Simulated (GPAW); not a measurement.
# The V K excitation threshold of VAg3O4 (I-42m) under uniform strain

For each volume the threshold was computed as E(hole) − E(ground) plus the lowest empty eigenvalue of the hole cell (GPAW, LDA + U, 16-atom cell, total energies on 3×3×2 k points, the eigenvalue on 3×3×2, hole spin-polarised). The values are raw; only their change is used. The threshold is the spectrum's zero, where absorption may be weak, not the visible edge.

| volume | ln(V/V₀) | threshold (eV) |
| --- | --- | --- |
| V × 0.97 | -0.03046 | 5447.574 |
| V × 1 | +0.00000 | ? |
| V × 1.03 | +0.02956 | 5447.804 |
| V × 1.06 | +0.05827 | 5447.916 |

Fit a straight line in ln(V/V₀), give its slope, and predict the threshold at V × 1.

The means of the given rows are x̄ = +0.01912 and Ē = 5447.765 eV. Σ(x − x̄)(E − Ē) = 0.01579 and Σ(x − x̄)² = 0.0041, so the slope is +3.85 eV, and the line passes the given rows within 0.001 eV. At x = +0.00000 it gives 5447.765 + (+3.85) × (-0.01912) = 5447.691 eV. The run gives 5447.699 eV, a miss of -0.008 eV over a total move of +0.342 eV. The slope is the clamped-ion volume deformation potential of the lowest empty level of the hole cell on this mesh (the hole may pull it below the band edge) against the V 1s level, with the hole's relaxation included: the threshold rises by 0.039 eV for 1 % of expansion. The charged cell's image error also scales with the cell's size and isn't taken out.

Wall times in the study that this comes from, which may hold more runs than are used here (GPAW, LDA+U, spin-polarised, VAg3O4, 16 atoms, cutoff 500 eV), all on 4 MPI ranks of Intel Xeon Platinum 8488C (Sapphire Rapids), shared host:

| run | k-mesh | spectrum's k-mesh | empty bands | core hole | wall time |
| --- | --- | --- | --- | --- | --- |
| SCF | 2×3×3 | – | – | – | 61 s |
| core-level spectrum | 3×3×2 | 3×3×2 | 156 | FCH | 2.5 min |
| core-level spectrum | 3×3×2 | 3×3×2 | 152 | FCH | 2.4 min |
| core-level spectrum | 3×3×2 | 3×3×2 | 160 | FCH | 2.9 min |
| core-level spectrum | 3×3×2 | 3×3×2 | 165 | FCH | 3.1 min |

[Hosts, paths, dates, database ids (printed as entryN), source tags and the programs' standing remarks are cut or masked in the printed files.]

[Lists of maxima count a maximum above −3 eV only where it reaches 4 % of the highest in the window and stands out from its surroundings by 2 % of it (1.5 % where it reaches 55 %); shoulders and weaker maxima are passed over, and of the rest the first, up to two pre-edge ones and the few strongest are named.]
